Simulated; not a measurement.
# Anharmonic phonons and stability of Ce (Fm-3m), part 2 of 3

How do the phonons of Ce change with temperature at fixed cell?

DFT PBEsol, scalar-relativistic, plane waves, PAW; PAW set soft_1.

So far. Step 2 (Probe on a coarse mesh): The start is under -8.9 GPa at this level and looks like a metal on this mesh.

## (4) Finding the static equilibrium

Phonons are second derivatives about a minimum, so cell and atoms are relaxed first, inside the symmetry of the start.

Input file input.yaml:

```yaml
crystal:
  lattice:
    - [0.0, 2.2919441167, 2.2919441167]
    - [2.2919441167, 0.0, 2.2919441167]
    - [2.2919441167, 2.2919441167, 0.0]
  atoms:
    - { symbol: Ce, position: [0.0, 0.0, 0.0] }
kpoints:
  mp_grid: { grid: [16, 16, 16] }
hamiltonian:
  xc: pbesol
  pseudopotentials: { kind: paw, paw: { folder: soft_1 }, xc_functional: pbe }
scf:
  occupations: { method: gaussian, width: 0.1 }
  lower_state_search: "off"
output:
  forces: true
  stress: true
  eigenvalues: true
  write_density: true
  write_potential: true
  elf: true
  volumetric_format: npy
relax:
  adjacent_minimum: "off"
  f_tol: 0.005
  max_steps: 80
  cell: { stress_tol: 0.05 }
```

Run with:

```bash
dft run input.yaml --threads 8 --pin off --max-ram 16384MiB --backend cpu --events-out ev --progress --plain --runs-dir out
```

Numbers of over 12 decimals in the logs are rounded to 6 here.

The program printed:

```text
[...]
Crystal: 1 atoms, lattice volume = 24.079 Å³
Basis set: ecut = 420 eV, 459 PW (Γ), exchange–correlation on 48×48×48 points (8 copies of the dense FFT grid, shifted against one another)
Bands: 16, of which v1, the nominal top of the filled ones, is band 6 counted from 1 (5 counted from 0)
Symmetry: 48 space group operations
[...]
k-points: 145 of 4096
[...]
SCF iter   1: F=—  HF=-6485.614935 eV  |F-HF|=—  |Δ(HF+E_count)|=         —  Δρ=1.02e-1  dr2=2.58e0  ethr=3.10e-3  ⟨swp⟩=5.4  Hψ=12005  notcnv=0
[...]
SCF iter   8: F=-6485.055835 eV  HF=-6485.055835 eV  |F-HF|=6.33e-10  |Δ(HF+E_count)|=   1.38e-8  Δρ=2.21e-6  dr2=8.19e-10  ethr=7.44e-10  ⟨swp⟩=6.1  Hψ=9455  notcnv=0
SCF 1 converged in 8 iterations: F = -6485.055835 eV  dr2 = 8.19e-10
[...]
relax step   1: F+E_penalty+E_count = -6485.05583486 eV  Δ(F+E_penalty+E_count) = +0.000e0 eV  max|allowed force component| = 0.000e0 eV/Å  Δτ_max = 0.0000 Å  P = -0.075 GPa  Ω = 24.079 Å³  (8 SCF iters, dr2 threshold 1.00e-7 eV, accepted)
Crystal: 1 atoms, lattice volume = 24.041 Å³
[...]
SCF iter   6: F=-6485.055845 eV  HF=-6485.055845 eV  |F-HF|=4.55e-12  |Δ(HF+E_count)|=    0.00e0  Δρ=1.44e-8  dr2=4.49e-14  ethr=1.00e-12  ⟨swp⟩=4.1  Hψ=7746  notcnv=0
SCF 2 converged in 6 iterations: F = -6485.055845 eV  dr2 = 4.49e-14
relax step   2: F+E_penalty+E_count = -6485.05584510 eV  Δ(F+E_penalty+E_count) = -1.024e-5 eV  max|allowed force component| = 0.000e0 eV/Å  Δτ_max = 0.0000 Å  P = +0.003 GPa  Ω = 24.041 Å³  energy of the carried Pulay correction = +1.642e-6 eV  (6 SCF iters, accepted)
[...]
SCF iter   1: F=—  HF=-6485.055843 eV  |F-HF|=—  |Δ(HF+E_count)|=         —  Δρ=5.50e-7  dr2=9.45e-12  ethr=5.61e-9  ⟨swp⟩=4.0  Hψ=18596  notcnv=0
eigensolver tolerance schedule: the retry pair's looser diagonalisation over-reported the residual by 71259.97 of it (diagonalisation noise at 0.15 of the residual, at the tolerance the schedule requests for it); recorded, not acted on — ethr = c·dr2/N_el stays at c = 1.0e-1
[...]
SCF iter   2: F=—  HF=-6485.055843 eV  |F-HF|=—  |Δ(HF+E_count)|=   3.02e-7  Δρ=3.05e-7  dr2=4.44e-12  ethr=1.00e-12  ⟨swp⟩=3.1  Hψ=3778  notcnv=0
[...]
SCF iter   7: F=-6485.055843 eV  HF=-6485.055843 eV  |F-HF|=9.09e-13  |Δ(HF+E_count)|=  9.09e-13  Δρ=1.74e-10  dr2=6.76e-18  ethr=1.00e-12  ⟨swp⟩=2.3  Hψ=6133  notcnv=0
SCF 3 converged in 7 iterations: F = -6485.055843 eV  dr2 = 6.76e-18
relax step   3: F+E_penalty+E_count = -6485.05584314 eV  Δ(F+E_penalty+E_count) = +1.965e-6 eV  max|allowed force component| = 0.000e0 eV/Å  Δτ_max = 0.0000 Å  P = +0.003 GPa  Ω = 24.041 Å³  stress off target by 3.11e-3 GPa  SCF on the basis re-selected at this cell (its energy is not comparable with the rows above)  (7 SCF iters)
[...]
SCF converged after 7 iterations
Free energy (F): -6485.055843 eV
[...]
Internal energy: -6485.044205 eV  (E = F + TS)
E sigma→0 (E₀):  -6485.050024 eV
Entropy (-TS):   -0.011638 eV (-11.638 meV/atom)
Fermi energy:    17.500170 eV
[...]
--- Stress (GPa, compression-positive) ---
        0.003106      -0.000000      -0.000000
       -0.000000       0.003106      -0.000000
       -0.000000      -0.000000       0.003106
  P = ⅓ Tr σ = 0.0031 GPa (0.031 kbar)
--- Band table (eV; the first three rows and the last of 145) ---
  k-point 0: bands = [... 2 lower, 1.9401, 1.9401, 14.8488, 17.1719, 17.8899, 17.8899, 17.8899, 18.7772, ... 6 higher]
  k-point 1: bands = [... 2 lower, 1.9212, 1.9212, 15.0547, 17.1050, 17.8703, 17.8965, 17.8965, 18.6100, ... 6 higher]
  k-point 2: bands = [... 2 lower, 1.8682, 1.8682, 15.5519, 16.9951, 17.8137, 17.9168, 17.9168, 18.4060, ... 6 higher]
  k-point 144: bands = [... 2 lower, -0.5227, 0.4604, 16.1377, 17.4781, 17.4781, 17.6698, 18.2648, 18.2648, ... 6 higher]
--- Relaxed structure (2 steps of the walk, 2 accepted, 1 SCFs on fresh bases) ---
[...]
cell:  # Å, volume = 24.0410 Å³
    - [0, 2.290733, 2.290733]
    - [2.290733, 0, 2.290733]
    - [2.290733, 2.290733, 0]
  atoms:
    - { symbol: Ce, position: [0.0, 0.0, 0.0] }
```

Run time: 2 s. Hardware: 8 threads of Arm Neoverse V1, shared host; peak memory 0.32 GiB.

Little changed from the start: no atom moved by 0.005 Å and no cell edge by 0.1 %.

This step gave:

* pressure: 0.003106 GPa
* volume per atom: 24.04 Å³/atom

Electrostatic potential energy in the ac plane of the conventional cell at fractional y = 0.000, with atoms of Ce within 0.2 Å of it. With pseudopotentials it is smooth inside the atoms' cores, unlike the true potential.

Ten even steps from '_' (-24 eV) to '@' (20 eV), each cell a mean:
```
____::**%%@@@@@@@@@@##--____
__..--##@@@@@@@@@@@@%%++::__
--==**%%@@@@%%%%%%@@%%##++--
##%%%%%%%%##**++**##%%%%%%##
@@@@@@%%**--::..::++##@@@@@@
@@@@@@%%==..______::**%%@@@@
@@@@@@##--________..++%%@@@@
@@@@@@##--________::**%%@@@@
@@@@@@%%++::____..--##@@@@@@
%%%%@@%%##++----==**%%@@@@%%
++**##%%%%%%####%%%%%%%%##**
..::++##@@@@@@@@@@@@%%**--::
____::**%%@@@@@@@@@@%%==..__
____..++%%@@@@@@@@@@##--____
```
Columns run along a (4.6 Å; values clipped at the 3rd and 97th percentile), rows up along c (4.6 Å), edges of the conventional cell, whose origin can differ from the input's. Atoms in or near the plane, at fractional coordinates: Ce at (0.00, 0.00), Ce at (0.50, 0.50).

Valence density in the ac plane of the conventional cell at fractional y = 0.000, with atoms of Ce within 0.2 Å of it. It is the smooth field of the valence electrons, not physical close to the nuclei.

Ten even steps from '0' (0.1 e/Å³) to '9' (2.4 e/Å³), each cell a mean:
```
99620000000389
87310000000258
43100000000023
10000122100000
00001366520000
00003799851000
00014899962000
00003899962000
00002588731000
00000234310000
21000001000012
65200000000136
98510000000379
99620000001489
```
Columns run along a (4.6 Å), rows up along c (4.6 Å), edges of the conventional cell, whose origin can differ from the input's. Atoms in or near the plane, at fractional coordinates: Ce at (0.00, 0.00), Ce at (0.50, 0.50).

ELF in the ac plane of the conventional cell at fractional y = 0.000, with atoms of Ce within 0.2 Å of it. It is the smooth field of the valence electrons, not physical close to the nuclei.

Values, 14 rows by 14 columns, each cell a mean:
```
0.35 0.65 0.76 0.53 0.25 0.32 0.49 0.53 0.41 0.25 0.36 0.69 0.74 0.46
0.73 0.76 0.66 0.36 0.19 0.24 0.32 0.33 0.28 0.20 0.24 0.52 0.73 0.74
0.72 0.63 0.39 0.18 0.14 0.19 0.25 0.27 0.23 0.16 0.14 0.28 0.52 0.69
0.39 0.30 0.18 0.12 0.18 0.36 0.53 0.57 0.46 0.27 0.14 0.14 0.24 0.36
0.26 0.23 0.17 0.18 0.39 0.66 0.76 0.77 0.72 0.54 0.27 0.16 0.20 0.25
0.44 0.36 0.23 0.30 0.63 0.76 0.65 0.57 0.72 0.72 0.46 0.23 0.28 0.41
0.58 0.44 0.26 0.39 0.72 0.73 0.35 0.17 0.57 0.77 0.57 0.27 0.33 0.53
0.53 0.41 0.25 0.36 0.69 0.74 0.46 0.35 0.65 0.76 0.53 0.25 0.32 0.49
0.33 0.28 0.20 0.24 0.52 0.73 0.74 0.73 0.76 0.66 0.36 0.19 0.24 0.32
0.27 0.23 0.16 0.14 0.28 0.52 0.69 0.72 0.63 0.39 0.18 0.14 0.19 0.25
0.57 0.46 0.27 0.14 0.14 0.24 0.36 0.39 0.30 0.18 0.12 0.18 0.36 0.53
0.77 0.72 0.54 0.27 0.16 0.20 0.25 0.26 0.23 0.17 0.18 0.39 0.66 0.76
0.57 0.72 0.72 0.46 0.23 0.28 0.41 0.44 0.36 0.23 0.30 0.63 0.76 0.65
0.17 0.57 0.77 0.57 0.27 0.33 0.53 0.58 0.44 0.26 0.39 0.72 0.73 0.35
```
Columns run along a (4.6 Å), rows up along c (4.6 Å), edges of the conventional cell, whose origin can differ from the input's. Atoms in or near the plane, at fractional coordinates: Ce at (0.00, 0.00), Ce at (0.50, 0.50).

## (5) Tight relaxation

The relaxation is repeated with tighter thresholds on force and stress, since phonons are sensitive to what is left; a change of mesh or smearing in the input moves the cell too.

input.yaml, the sections that differ from step 4:

```yaml
crystal:
  lattice:
    - [0.0, 2.2907325168, 2.2907325168]
    - [2.2907325168, 0.0, 2.2907325168]
    - [2.2907325168, 2.2907325168, 0.0]
  atoms:
    - { symbol: Ce, position: [0.0, 0.0, 0.0] }
scf:
  occupations: { method: methfessel_paxton, width: 0.2 }
  lower_state_search: "off"
output:
  forces: true
  stress: true
  eigenvalues: true
relax:
  adjacent_minimum: "off"
  f_tol: 0.001
  max_steps: 60
  cell: { stress_tol: 0.01 }
# kpoints, hamiltonian: as in step 4
```

The program printed:

```text
[...]
Crystal: 1 atoms, lattice volume = 24.041 Å³
Basis set: ecut = 420 eV, 459 PW (Γ), exchange–correlation on 48×48×48 points (8 copies of the dense FFT grid, shifted against one another)
Bands: 16, of which v1, the nominal top of the filled ones, is band 6 counted from 1 (5 counted from 0)
Symmetry: 48 space group operations
[...]
k-points: 145 of 4096
[...]
k-point 144: bands = [... 2 lower, -0.4906, 0.4966, 16.1734, 17.5112, 17.5112, 17.7016, 18.2976, 18.2976, ... 6 higher]
--- Relaxed structure (2 steps of the walk, 2 accepted, 1 SCFs on fresh bases) ---
[...]
cell:  # Å, volume = 23.9911 Å³
    - [0, 2.289145, 2.289145]
    - [2.289145, 0, 2.289145]
    - [2.289145, 2.289145, 0]
  atoms:
    - { symbol: Ce, position: [0.0, 0.0, 0.0] }
[key lines of the parts left out:]
SCF converged after 5 iterations
Free energy (F): -6485.049154 eV
Fermi energy:    17.539226 eV
P = ⅓ Tr σ = 0.0063 GPa (0.063 kbar)
```

Elapsed: 1.9 s, on 8 threads; peak memory 0.3 GiB.

Little changed from the start: no atom moved by 0.005 Å and no cell edge by 0.1 %.

This step gave:

```
pressure        : 0.006293 GPa
volume per atom : 23.99 Å³/atom
```

The residual pressure is 0.0063 GPa, small enough for phonons.

(Part 2 of 3 ends here.)

[Logs are printed without paths, hosts, clocks, repeated set-up lines and the standing remarks that a program may print on its own settings, such as how far it seeks lower states.]

[Hosts, paths, dates, database ids (printed as entryN), source tags and the programs' standing remarks are cut or masked in the printed files.]

[A step with changed settings may run another functional than the one named; its input shows which.]

[Pressures of single members of a volume series are the stress at the run's cutoff; with an incomplete basis they can lie off −dE/dV of the same runs, and they are not shown converged.]
